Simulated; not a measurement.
# LiC: band edges against volume, part 2 of 4

How does the volume move the gap of LiC?

DFT PBEsol, scalar-relativistic, plane waves, PAW.

So far, gap on the ground-state mesh (eV): step 2 (run at the given cell) 3.24.

### Step 4. Band mesh and path, V/V0 1.06

Transport needs the bands over the whole zone. They are solved at fixed density on 12×12×12 points, with empty bands.

input.yaml

```yaml
crystal:
  lattice:
    - [-1.8758839939, 2.4529137421, 2.7609911288]
    - [1.8758839939, -2.4529137421, 2.7609911288]
    - [1.8758839939, 2.4529137421, -2.7609911288]
  atoms:
    - { symbol: Li, position: [0.7375890433, 0.2375890433, 0.5] }
    - { symbol: Li, position: [0.2624109567, 0.7624109567, 0.5] }
    - { symbol: C, position: [0.1284674941, 0.0, 0.1284674941] }
    - { symbol: C, position: [0.8715325059, 0.0, 0.8715325059] }
kpoints:
  mp_grid: { grid: [8, 8, 8] }
  band_path:
    path:
      - [[0.0, 0.0, 0.0], [0.5, 0.5, -0.5], [0.36540429, 0.63459571, -0.36540429]]
      - [[-0.36540429, 0.36540429, 0.36540429], [0.0, 0.0, 0.0], [0.44732156, -0.44732156, 0.44732156]]
      - [[0.55267844, 0.44732156, -0.44732156], [0.5, 0.5, -0.5]]
      - [[0.0, 0.0, 0.0], [0.0, 0.5, 0.0], [0.25, 0.25, 0.25], [0.5, 0.0, 0.0], [0.0, 0.0, 0.0], [0.0, 0.0, 0.5], [0.25, 0.25, 0.25]]
    npoints: 8
hamiltonian:
  xc: pbesol
scf:
  occupations: { method: gaussian, width: 0.01 }
  n_extra_bands: 10
output:
  eigenvalues: true
  boltztrap: { nscf_kmesh: [12, 12, 12] }
checkpoint:
  read: start.run
  write: ck
  compress: false
  write_wavefunctions: false
  write_every: 100000
```

The run is started by

```bash
$ dft run input.yaml --threads 4 --pin off --max-ram 8192MiB --backend cpu --events-out ev --progress --plain --runs-dir out
```

Numbers of over 12 decimals in the logs are rounded to 6 here.

The log of the run:

```text
Warning: checkpoint.read: basis.xc_grid differs: saved 2, current 1 (points along each axis for each point of the dense box; where the key is left out runs that use forces, runs that use the stress, dielectric runs by a finite field, finite-displacement phonons, runs of phonons.displacement_patterns under a GGA or a meta-GGA, phonons by method: dfpt, dielectric runs by the response, runs on support functions, runs on [...]
[...]
Crystal: 4 atoms, lattice volume = 50.817 Å³
Basis set: ecut = 420 eV, 999 PW (Γ)
Bands: 17, of which v1, the nominal top of the filled ones, is band 7 counted from 1 (6 counted from 0)
Symmetry: 8 space group operations
[...]
k-points: 95 of 512
[...]
SCF iter   2: F=-899.051179 eV  HF=-899.051179 eV  |F-HF|=1.88e-10  |Δ(HF+E_count)|=   1.45e-8  Δρ=6.54e-7  dr2=1.02e-10  ethr=4.45e-12  ⟨swp⟩=4.5  Hψ=4119  notcnv=0
SCF 1 converged in 2 iterations: F = -899.051179 eV  dr2 = 1.02e-10
[...]
NSCF: frozen V_eff on 92 k-points
[...]
SCF converged after 2 iterations
Free energy (F): -899.051179 eV
[...]
Internal energy: -899.051179 eV  (E = F + TS)
E sigma→0 (E₀):  -899.051179 eV
Fermi energy:    2.279681 eV
[...]
--- Band table (eV; the first three rows and the last of 95) ---
  k-point 0: bands = [... 3 lower, -1.6364, -1.1954, 0.1709, 0.2526, 3.9686, 6.9336, 7.6907, 9.9190, ... 6 higher]
  k-point 1: bands = [... 3 lower, -2.0299, -0.8109, -0.0057, 0.0997, 4.2699, 6.4319, 7.9502, 9.7380, ... 6 higher]
  k-point 2: bands = [... 3 lower, -2.4323, -0.7815, -0.3664, 0.1171, 4.9643, 5.2845, 8.6436, 9.9872, ... 6 higher]
  k-point 94: bands = [... 3 lower, -3.1787, -1.4325, -0.5398, -0.2223, 7.3485, 8.0396, 8.0990, 9.4054, ... 6 higher]
```

Wall time 2.4 s (4 threads of Arm Neoverse V2, shared host); peak memory 0.34 GiB; 8.9 s of CPU time.

Numbers from this step:

```
free energy : -899.0512 eV
```

Electronic bands along the path, in eV, zero at the Fermi level of the run; v1 is the highest filled band, c1 the lowest empty one:

```tsv
point	v4	v3	v2	v1	c1	c2	c3	c4
Γ	-3.92	-3.48	-2.11	-2.03	1.69	4.65	5.41	7.64
halfway	-4.81	-3.83	-2.44	-2.00	3.47	5.18	5.90	7.13
X	-5.46	-3.71	-2.82	-2.50	5.07	5.76	5.82	7.13
halfway	-5.36	-3.66	-3.09	-2.42	5.16	5.29	5.56	7.33
F2	-5.09	-3.56	-3.49	-2.35	4.34	4.98	4.99	8.42
jump to Σ0	-5.09	-3.56	-3.49	-2.35	4.34	4.98	4.99	8.42
halfway	-4.13	-3.80	-2.66	-2.45	2.72	3.21	4.99	7.99
Γ	-3.92	-3.48	-2.11	-2.03	1.69	4.65	5.41	7.64
halfway	-5.35	-3.01	-2.31	-1.88	3.48	4.49	5.58	6.14
Y0	-5.48	-3.69	-2.79	-2.42	5.06	5.64	5.69	7.02
jump to U0	-5.48	-3.69	-2.79	-2.42	5.06	5.64	5.69	7.02
halfway	-5.46	-3.71	-2.81	-2.48	5.07	5.73	5.79	7.10
X	-5.46	-3.71	-2.82	-2.50	5.07	5.76	5.82	7.13
jump to Γ	-3.92	-3.48	-2.11	-2.03	1.69	4.65	5.41	7.64
halfway	-4.18	-3.78	-2.50	-2.25	2.23	4.21	5.77	7.47
R	-4.39	-4.29	-2.53	-2.51	1.90	5.48	6.09	6.69
halfway	-4.69	-4.10	-2.86	-2.07	2.12	4.49	6.95	7.62
W	-4.91	-3.72	-3.35	-1.69	2.34	4.03	7.44	8.49
halfway	-5.33	-3.17	-2.93	-1.82	3.05	3.80	7.34	8.05
S	-5.62	-2.66	-2.35	-2.11	3.61	4.27	6.33	6.47
halfway	-5.00	-2.74	-2.27	-2.20	2.71	4.49	5.87	6.86
Γ	-3.92	-3.48	-2.11	-2.03	1.69	4.65	5.41	7.64
halfway	-4.71	-3.06	-2.65	-2.16	2.69	3.00	6.36	7.71
T	-5.00	-3.56	-3.06	-1.86	1.73	3.67	8.16	8.24
halfway	-4.96	-3.64	-3.22	-1.76	2.02	3.85	7.76	8.37
W	-4.91	-3.72	-3.35	-1.69	2.34	4.03	7.44	8.49
```

The electronic bands as a text plot (rows in eV, shown from -5.6 to 6.1 only; labels by their first letter):

```
    5.9 |  +++ ++                ++ +++++          ++   ++
    5.4 |++ ++++ +     ++++++++ ++ +   ++            +++
    4.9 |+++  +++ +++++       +++++      +
    4.4 |    +    ++     +++++     ++++   +      +++++++
    3.9 |          ++   +     +            ++++++       +     +++
    3.4 |   +       ++++     +                 ++++      + +++
    3.0 |  +         ++                       +    ++     +
    2.5 | +            +    +        +     +++           ++     +
    2.0 |+              ++ +       ++ +++++          ++++  +++++
    1.5 |                 +
    1.0 |
    0.5 |
    0.0 |
   -0.5 |
   -1.0 |
   -1.5 |                                   *                   *
   -1.9 |*****           *******   **     ** ******  **** ******
   -2.4 |  **************  ***************      *****   ***
   -2.9 |     ****  **     * *  ***       **  ***   **  *******
   -3.4 |**      ***   ****   ***  **       ***       **   ******
   -3.9 |* ******  ********      ******   ***         **       **
   -4.4 | **        **     *         *****           *  **
   -4.9 |   **     *        *             ****      *     *******
   -5.4 |     *****          ******           ******
         Γ      XF|Σ      Γ     YX|Γ    R   W    S    Γ      T  W
```

On this path the gap is indirect, 3.38 eV, with the valence top at W and the conduction bottom at Γ. The least direct gap is 3.60 eV.

### Step 5. Effective masses, V/V0 1.06

Central differences along 13 directions give the curvature at each extremum. Two step lengths are used, which the caption names.

input.yaml, the sections that differ from step 4:

```yaml
kpoints:
  mp_grid: { grid: [8, 8, 8] }
output:
  eigenvalues: true
  eigenstates:
    kpoints:
      - [0.0, 0.0, 0.0]
      - [-0.00238845, 0.00238845, 0.00238845]
      - [0.003123147, -0.003123147, 0.003123147]
      - [0.003515403, 0.003515403, -0.003515403]
      - [0.000519509, -0.000519509, 0.003897287]
      - [-0.003897287, 0.003897287, -0.000519509]
      - [0.000796876, 0.004174654, -0.000796876]
      - [-0.004174654, -0.000796876, 0.004174654]
      [... 257 more points cut here ...]
# crystal, hamiltonian, scf, checkpoint: as in step 4
```

The log of the run:

```text
[...]
Crystal: 4 atoms, lattice volume = 50.817 Å³
Basis set: ecut = 420 eV, 999 PW (Γ)
Bands: 17, of which v1, the nominal top of the filled ones, is band 7 counted from 1 (6 counted from 0)
Symmetry: 8 space group operations
[...]
k-points: 95 of 512
[...]
SCF iter   2: F=-899.051179 eV  HF=-899.051179 eV  |F-HF|=1.88e-10  |Δ(HF+E_count)|=   1.45e-8  Δρ=6.54e-7  dr2=1.02e-10  ethr=4.45e-12  ⟨swp⟩=4.5  Hψ=4119  notcnv=0
SCF 1 converged in 2 iterations: F = -899.051179 eV  dr2 = 1.02e-10
[...]
SCF converged after 2 iterations
Free energy (F): -899.051179 eV
[...]
Internal energy: -899.051179 eV  (E = F + TS)
E sigma→0 (E₀):  -899.051179 eV
Fermi energy:    2.279681 eV
[...]
--- Band table (eV; the first three rows and the last of 95) ---
  k-point 0: bands = [... 3 lower, -1.6364, -1.1954, 0.1709, 0.2526, 3.9686, 6.9336, 7.6907, 9.9190, ... 6 higher]
  k-point 1: bands = [... 3 lower, -2.0299, -0.8109, -0.0057, 0.0997, 4.2699, 6.4319, 7.9502, 9.7380, ... 6 higher]
  k-point 2: bands = [... 3 lower, -2.4323, -0.7815, -0.3664, 0.1171, 4.9643, 5.2845, 8.6436, 9.9872, ... 6 higher]
  k-point 94: bands = [... 3 lower, -3.1787, -1.4325, -0.5398, -0.2223, 7.3485, 8.0396, 8.0990, 9.4054, ... 6 higher]
```

Run time: 2.2 s. Hardware: 4 threads; peak memory 0.35 GiB; 7.9 s of CPU time.

Numbers from this step:

```yaml
gap: 3.378 eV
least_direct_gap_at_the_extrema: 3.598 eV
```

Principal masses from central differences at 0.008 and 0.03 1/Å; none where several bands meet, where no mass tensor could be fitted or where the gap at the point is too small for a parabola. Band extrema:

```tsv
band	point	k1	k2	k3	valleys in the zone	degeneracy	E - E_VBM (eV)	direct gap there (eV)	m1 (m_e)	m2 (m_e)	m3 (m_e)	DOS mass of one valley (m_e)	conductivity mass (m_e)	non-parabolicity (1/eV)
conduction	Γ	0	0	0	1	1	3.378	3.716	0.491	0.534	1.3	0.699	0.642	-
conduction	T	0	0	-0.5	2	1	3.422	3.598	0.641	0.886	0.904	0.801	0.79	-
conduction	R	0	-0.5	0	2	1	3.592	4.417	0.476	1.43	1.71	1.05	0.887	-
valence	W	0.25	0.25	0.25	2	1	0	4.032	0.886	3.9	5.25	2.63	1.9	-
valence	(0.16,-0.16,0.37)	0.1641	-0.1641	0.3696	4	1	-0.0638	4.826	0.89	3.99	5.35	2.67	1.92	-
```

Cartesian directions of the cell. Directional masses, by row:

```tsv
band	point	branch from the edge	offset from the edge (eV)	m along 100 (m_e)	m along 010 (m_e)	m along 001 (m_e)	m along 110 (m_e)	m along 101 (m_e)	m along 011 (m_e)	m along 111 (m_e)
conduction	Γ	1	0	1.3	0.491	0.535	0.715	0.756	0.511	0.641
conduction	T	1	0	0.658	0.849	0.902	0.827	0.765	0.877	0.85
conduction	R	1	0	0.728	1.43	0.763	0.965	1.71	0.997	1.6
valence	W	1	0	5.4	0.881	3.85	1.51	4.36	1.45	1.91
valence	(0.16,-0.16,0.37)	1	0	3.98	0.892	5.61	1.57	4.4	1.51	2.02
```

At V/V0 = 1.06 the gap is 3.38 eV, from W to Γ.

### Step 6. Another volume, V/V0 1.03

The next volume of the series.

The cell differs from the one that the last finished run ended in (a 4.142 → 4.109 Å, b 4.142 → 4.109 Å, c 4.142 → 4.109 Å, α 126.1 → 126.7°, β 107.4 → 107.2°, γ 96.4 → 96.2°).

input.yaml

```yaml
crystal:
  lattice:
    - [-1.8440803838, 2.4395183872, 2.74410472]
    - [1.8440803838, -2.4395183872, 2.74410472]
    - [1.8440803838, 2.4395183872, -2.74410472]
  atoms:
    - { symbol: Li, position: [0.738279327, 0.238279327, 0.5] }
    - { symbol: Li, position: [0.261720673, 0.761720673, 0.5] }
    - { symbol: C, position: [0.1302225064, 0.0, 0.1302225064] }
    - { symbol: C, position: [0.8697774936, 0.0, 0.8697774936] }
kpoints:
  mp_grid: { grid: [8, 8, 8] }
hamiltonian:
  xc: pbesol
scf:
  occupations: { method: gaussian, width: 0.02 }
output:
  forces: true
  stress: true
  eigenvalues: true
relax:
  adjacent_minimum: "off"
  f_tol: 0.001
  max_steps: 60
  cell: { stress_tol: 0.02, fix: [volume] }
```

The log of the run:

```text
[...]
Crystal: 4 atoms, lattice volume = 49.379 Å³
Basis set: ecut = 420 eV, 939 PW (Γ), exchange–correlation on 60×60×60 points (8 copies of the dense FFT grid, shifted against one another)
Bands: 11, of which v1, the nominal top of the filled ones, is band 7 counted from 1 (6 counted from 0)
Symmetry: 8 space group operations
[...]
k-points: 95 of 512
[...]
--- Relaxed structure (5 steps of the walk, 5 accepted, 1 SCFs on fresh bases) ---
[...]
cell:  # Å, volume = 49.3793 Å³
    - [-1.851224, 2.440178, 2.732776]
    - [1.851224, -2.440178, 2.732776]
    - [1.851224, 2.440178, -2.732776]
  atoms:
    - { symbol: Li, position: [0.737961, 0.237961, 0.5] }
    - { symbol: Li, position: [0.262039, 0.762039, 0.500000] }
    - { symbol: C, position: [0.129048, 0, 0.129048] }
    - { symbol: C, position: [0.870952, 0, 0.870952] }
[key lines of the parts left out:]
SCF converged after 5 iterations
Free energy (F): -899.080850 eV
Fermi energy:    2.405634 eV
P = ⅓ Tr σ = -2.8993 GPa (-28.993 kbar)
```

Wall time 4.5 s (4 threads); peak memory 0.37 GiB; 16 s of CPU time.

Relaxation path:

```tsv
step	energy less that of the first step (eV)	largest force component (eV/Å)	pressure (GPa)	volume (Å³)
1	0.0000	0.8317	-3.94	49.38
2	-0.0049	0.1303	-3.08	49.38
3	-0.0050	0.0063	-2.90	49.38
4	-0.0050	0.0022	-2.90	49.38
5	-0.0050	0.0002	-2.90	49.38
6*	-0.0050	0.0002	-2.90	49.38
```

Relaxation steps marked * repeat the geometry before them on a plane-wave basis chosen anew for their cell, so energy and pressure can jump there.

Forces are held to the 8 operations that the run works with; a distortion that breaks them can't arise in this run.

```tsv
conventional cell, symmetrised	before	after	change
a (Å)	3.688	3.702	+0.4 %
b (Å)	4.879	4.880	+0.0 %
c (Å)	5.488	5.466	-0.4 %
volume (Å³/atom)	12.34	12.34	-0.0 %
```

The relaxed structure:

```xyz
4
Lattice="-1.8512 2.4402 2.7328 1.8512 -2.4402 2.7328 1.8512 2.4402 -2.7328" Properties=species:S:1:pos:R:3 pbc="T T T"
Li    0.0000    2.4402    1.3006
Li    1.8512    0.0000    1.4322
C     0.0000    0.6298    0.0000
C     0.0000    4.2506    0.0000
```

The relaxation ends with a largest force component of 2.2e-4 eV/Å.

### Step 7. Bands over the whole zone, V/V0 1.03

input.yaml

```yaml
crystal:
  lattice:
    - [-1.8512244533, 2.4401778693, 2.7327761724]
    - [1.8512244533, -2.4401778693, 2.7327761724]
    - [1.8512244533, 2.4401778693, -2.7327761724]
  atoms:
    - { symbol: Li, position: [0.7379606068, 0.2379606068, 0.5] }
    - { symbol: Li, position: [0.2620393932, 0.7620393932, 0.5] }
    - { symbol: C, position: [0.1290480241, 0.0, 0.1290480241] }
    - { symbol: C, position: [0.8709519759, 0.0, 0.8709519759] }
kpoints:
  mp_grid: { grid: [8, 8, 8] }
  band_path:
    path:
      - [[0.0, 0.0, 0.0], [0.5, 0.5, -0.5], [0.36472288, 0.63527712, -0.36472288]]
      - [[-0.36472288, 0.36472288, 0.36472288], [0.0, 0.0, 0.0], [0.449331, -0.449331, 0.449331]]
      - [[0.550669, 0.449331, -0.449331], [0.5, 0.5, -0.5]]
      - [[0.0, 0.0, 0.0], [0.0, 0.5, 0.0], [0.25, 0.25, 0.25], [0.5, 0.0, 0.0], [0.0, 0.0, 0.0], [0.0, 0.0, 0.5], [0.25, 0.25, 0.25]]
    npoints: 8
hamiltonian:
  xc: pbesol
scf:
  occupations: { method: gaussian, width: 0.01 }
  n_extra_bands: 10
output:
  eigenvalues: true
  boltztrap: { nscf_kmesh: [12, 12, 12] }
checkpoint:
  read: start.run
  write: ck
  compress: false
  write_wavefunctions: false
  write_every: 100000
```

The log of the run:

```text
[...]
Crystal: 4 atoms, lattice volume = 49.379 Å³
Basis set: ecut = 420 eV, 939 PW (Γ)
Bands: 17, of which v1, the nominal top of the filled ones, is band 7 counted from 1 (6 counted from 0)
Symmetry: 8 space group operations
[...]
k-points: 95 of 512
[...]
--- Band table (eV; the first three rows and the last of 95) ---
  k-point 0: bands = [... 3 lower, -1.4665, -1.0770, 0.3297, 0.4228, 4.0660, 7.1175, 8.0363, 10.1826, ... 6 higher]
  k-point 1: bands = [... 3 lower, -1.8852, -0.6668, 0.1433, 0.2574, 4.3800, 6.6054, 8.2974, 9.9881, ... 6 higher]
  k-point 2: bands = [... 3 lower, -2.2954, -0.6482, -0.2334, 0.2667, 5.1015, 5.4405, 8.9626, 10.2589, ... 6 higher]
  k-point 94: bands = [... 3 lower, -3.0978, -1.3266, -0.3951, -0.0903, 7.5998, 8.2657, 8.3123, 9.7309, ... 6 higher]
[key lines of the parts left out:]
SCF converged after 2 iterations
Free energy (F): -899.080882 eV
Fermi energy:    2.405643 eV
```

It took 2.5 s on 4 threads; peak memory 0.34 GiB; 9.1 s of CPU time.

The electronic bands at the labelled points (eV, zero at the Fermi level of the run; v1 is the highest filled band, c1 the lowest empty one):

```tsv
point	v4	v3	v2	v1	c1	c2	c3	c4
Γ	-3.87	-3.48	-2.08	-1.98	1.66	4.71	5.63	7.78
halfway	-4.82	-3.85	-2.41	-1.97	3.53	5.25	6.11	7.27
X	-5.50	-3.73	-2.80	-2.50	5.19	5.86	5.91	7.33
halfway	-5.40	-3.67	-3.09	-2.41	5.28	5.37	5.65	7.55
F2	-5.11	-3.59	-3.51	-2.33	4.37	5.05	5.09	8.70
jump to Σ0	-5.11	-3.59	-3.51	-2.33	4.37	5.05	5.09	8.70
halfway	-4.09	-3.82	-2.65	-2.44	2.72	3.21	5.12	8.21
Γ	-3.87	-3.48	-2.08	-1.98	1.66	4.71	5.63	7.78
halfway	-5.37	-3.02	-2.28	-1.85	3.54	4.57	5.69	6.39
Y0	-5.53	-3.71	-2.78	-2.42	5.19	5.75	5.79	7.24
jump to U0	-5.53	-3.71	-2.78	-2.42	5.19	5.75	5.79	7.24
halfway	-5.51	-3.73	-2.79	-2.48	5.19	5.83	5.88	7.30
X	-5.50	-3.73	-2.80	-2.50	5.19	5.86	5.91	7.33
jump to Γ	-3.87	-3.48	-2.08	-1.98	1.66	4.71	5.63	7.78
halfway	-4.15	-3.80	-2.48	-2.22	2.22	4.24	5.97	7.64
R	-4.37	-4.33	-2.53	-2.49	1.87	5.55	6.24	6.85
halfway	-4.67	-4.14	-2.87	-2.04	2.12	4.57	7.12	7.76
W	-4.89	-3.76	-3.38	-1.66	2.37	4.09	7.62	8.69
halfway	-5.34	-3.18	-2.92	-1.79	3.10	3.87	7.48	8.31
S	-5.65	-2.63	-2.32	-2.10	3.69	4.35	6.49	6.65
halfway	-5.01	-2.72	-2.25	-2.16	2.74	4.56	6.09	7.01
Γ	-3.87	-3.48	-2.08	-1.98	1.66	4.71	5.63	7.78
halfway	-4.70	-3.05	-2.64	-2.14	2.70	3.04	6.56	7.85
T	-5.00	-3.58	-3.07	-1.85	1.75	3.73	8.28	8.43
halfway	-4.95	-3.67	-3.24	-1.74	2.04	3.90	7.91	8.55
W	-4.89	-3.76	-3.38	-1.66	2.37	4.09	7.62	8.69
```

The electronic bands as a text plot (rows in eV, shown from -5.7 to 6.3 only; labels by their first letter):

```
    6.0 | ++++ ++           ++   ++++++++           +   ++
    5.5 |+   +++ +     +++++  + ++     ++            +++
    5.0 | +++ ++++++ ++        ++++      +
    4.5 |+        +++    ++++++    +  +   +      +++++++
    4.0 |    +      +   +     +     ++     ++++ +       +      ++
    3.5 |   +      ++  +                       ++++      + ++++
    3.0 |  +         ++      +                     +      +
    2.6 |             +                     +++     +    ++     +
    2.1 |++            ++  ++      +++++++++         +  +  ++ ++
    1.6 |                ++                           ++     +
    1.1 |
    0.6 |
    0.1 |
   -0.4 |
   -0.9 |
   -1.4 |                                   *                   *
   -1.9 |*****           *******   **     ** ****** ***** ******
   -2.4 |  **************  ** ************      *****   ***
   -2.9 |     ****  **     * *  ***       *   ***   **  *******
   -3.4 |**       **   ****   ***  **      ****       **   ******
   -3.9 |* ******* ********      ******   ***         **       **
   -4.4 | **        **     *          ****           *  **
   -4.9 |   **     *        **            ****      *     *******
   -5.4 |     *****           *****           ******
         Γ      XF|Σ      Γ     YX|Γ    R   W    S    Γ      T  W
```

On this path the gap is indirect, 3.32 eV, with the valence top at W and the conduction bottom at Γ. The least direct gap is 3.59 eV.

### Step 8. Curvature at the band edges, V/V0 1.03

input.yaml, the sections that differ from step 7:

```yaml
kpoints:
  mp_grid: { grid: [8, 8, 8] }
output:
  eigenvalues: true
  eigenstates:
    kpoints:
      - [0.0, 0.0, 0.0]
      - [-0.002357052, 0.002357052, 0.002357052]
      - [0.003106931, -0.003106931, 0.003106931]
      - [0.003479479, 0.003479479, -0.003479479]
      - [0.000530244, -0.000530244, 0.00386362]
      - [-0.00386362, 0.00386362, -0.000530244]
      - [0.000793675, 0.004127051, -0.000793675]
      - [-0.004127051, -0.000793675, 0.004127051]
      [... 257 more points cut here ...]
# crystal, hamiltonian, scf, checkpoint: as in step 7
```

The log of the run:

```text
[...]
Crystal: 4 atoms, lattice volume = 49.379 Å³
Basis set: ecut = 420 eV, 939 PW (Γ)
Bands: 17, of which v1, the nominal top of the filled ones, is band 7 counted from 1 (6 counted from 0)
Symmetry: 8 space group operations
[...]
k-points: 95 of 512
[...]
--- Band table (eV; the first three rows and the last of 95) ---
  k-point 0: bands = [... 3 lower, -1.4665, -1.0770, 0.3297, 0.4228, 4.0660, 7.1175, 8.0363, 10.1826, ... 6 higher]
  k-point 1: bands = [... 3 lower, -1.8852, -0.6668, 0.1433, 0.2574, 4.3800, 6.6054, 8.2974, 9.9881, ... 6 higher]
  k-point 2: bands = [... 3 lower, -2.2954, -0.6482, -0.2334, 0.2667, 5.1015, 5.4405, 8.9626, 10.2589, ... 6 higher]
  k-point 94: bands = [... 3 lower, -3.0978, -1.3266, -0.3951, -0.0903, 7.5998, 8.2657, 8.3123, 9.7309, ... 6 higher]
[key lines of the parts left out:]
SCF converged after 2 iterations
Free energy (F): -899.080882 eV
Fermi energy:    2.405643 eV
```

The job ended after 2.1 s (4 threads; peak memory 0.35 GiB).

Principal masses from central differences at 0.008 and 0.03 1/Å; none where several bands meet, where no mass tensor could be fitted or where the gap at the point is too small for a parabola. Band extrema:

```tsv
band	point	k1	k2	k3	valleys in the zone	degeneracy	E - E_VBM (eV)	direct gap there (eV)	m1 (m_e)	m2 (m_e)	m3 (m_e)	DOS mass of one valley (m_e)	conductivity mass (m_e)	non-parabolicity (1/eV)
conduction	Γ	0	0	0	1	1	3.321	3.643	0.476	0.517	1.31	0.686	0.626	-
conduction	T	0	0	-0.5	2	1	3.406	3.595	0.633	0.894	0.901	0.799	0.788	-
conduction	R	0	-0.5	0	2	1	3.534	4.364	0.468	1.28	1.67	1	0.853	-
valence	W	0.25	0.25	0.25	2	1	0	4.032	0.865	3.64	4.71	2.46	1.83	-
valence	(0.16,-0.16,0.37)	0.1642	-0.1642	0.3679	4	1	-0.0631	4.867	0.887	3.89	4.92	2.57	1.89	-
```

At V/V0 = 1.03 the gap is 3.32 eV, from W to Γ, against 3.38 eV (W to Γ) at 1.06.

(Part 2 of 4 ends here.)

[Launcher and loader lines and one remark on files are left out of these logs.]

[Logs are printed without paths, hosts, clocks, repeated set-up lines and the standing remarks that a program may print on its own settings, such as how far it seeks lower states.]

[Hosts, paths, dates, database ids (printed as entryN), source tags and the programs' standing remarks are cut or masked in the printed files.]
